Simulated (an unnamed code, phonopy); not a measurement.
## EuS: energy less the reference against volume, fitted and tested on a withheld row

The database entry behind the starting cell differs from later determinations by our own check (0.1 to 0.3 % short, probably kX units), so it need not match the best structure at ambient conditions.

System: EuS, 1 Eu and 1 S in the cell, space group Fm-3m. From the study “Grüneisen parameters and expansion of EuS (Fm-3m)”.

Method: DFT PBEsol, scalar-relativistic, plane waves, PAW (unnamed code). Settings shared by all rows: cutoff 420 eV, Gaussian occupations.

The table, with one value held back:

```
volume (Å³/atom)  energy less the reference (meV/atom)
          22.749                                 4.157
          23.101                                     ?
          23.452                                 0.000
          23.804                                 0.959
          24.156                                 3.717
          24.625                                 9.917
```

Fit the rows given and predict the energy less the reference at volume = 23.101 Å³/atom.

**Law.** Energy against volume follows the Birch–Murnaghan form, which is a polynomial in the Eulerian strain: second order (which fixes B′ at 4), a parabola in t = (V/23.804)^(−2/3) − 1. In symbols, E = c0 + c1 t + c2 t², with energy less the reference in meV/atom.

**Fit.** Least squares on 5 rows gives c0 = 0.95395, c1 = -188.396 and c2 = 9535.48.

```
volume (Å³/atom)           t  computed     fit  computed − fit
          22.749    0.030683     4.157  4.1505          0.0065
          23.452   0.0099814     0.000  0.0235         -0.0235
          23.804           0     0.959  0.9539          0.0050
          24.156  -0.0097384     3.717  3.6929          0.0241
          24.625   -0.022352     9.917  9.9291         -0.0121
```

The slope vanishes at t = 0.009879, so the minimum lies at V = 23.804 × (1 + t)^(−3/2) = 23.46 Å³/atom. There B = V d²E/dV² = (4/9)(1 + t)² (d²E/dt²) / V = 59 GPa.

**Prediction.** At volume = 23.101 Å³/atom, t = 0.020186, so the law predicts 1.0365 meV/atom. The computed value is 1.000 meV/atom, 0.0365 below the prediction. The row lies between fitted rows, so this is an interpolation. The miss is 2.2 times the rms residual of the fit, 0.0164.

Measured cost of this study's runs, whether or not they are used above (unnamed code, PBEsol, spin-polarised, EuS, 2 atoms, cutoff 420 eV), all on 8 threads of Arm Neoverse V1, shared host:

| run | k-mesh | q-mesh | runs | wall time |
| --- | --- | --- | --- | --- |
| SCF | 6×6×6 | – | 1 | 1.5 s |
| cell relaxation | 12×12×12 | – | 3 | 4 to 11 s each |
| DFPT phonons | 12×12×12 | 4×4×4 | 6 | 5.9 to 6.2 min each |
| SCF | 12×12×12 | – | 5 | 2.2 to 3.2 s each |

[Logs are printed without paths, hosts, clocks, repeated set-up lines and the standing remarks that a program may print on its own settings, such as how far it seeks lower states.]

[Hosts, paths, dates, database ids (printed as entryN), source tags and the programs' standing remarks are cut or masked in the printed files.]

[A step with changed settings may run another functional than the one named; its input shows which.]
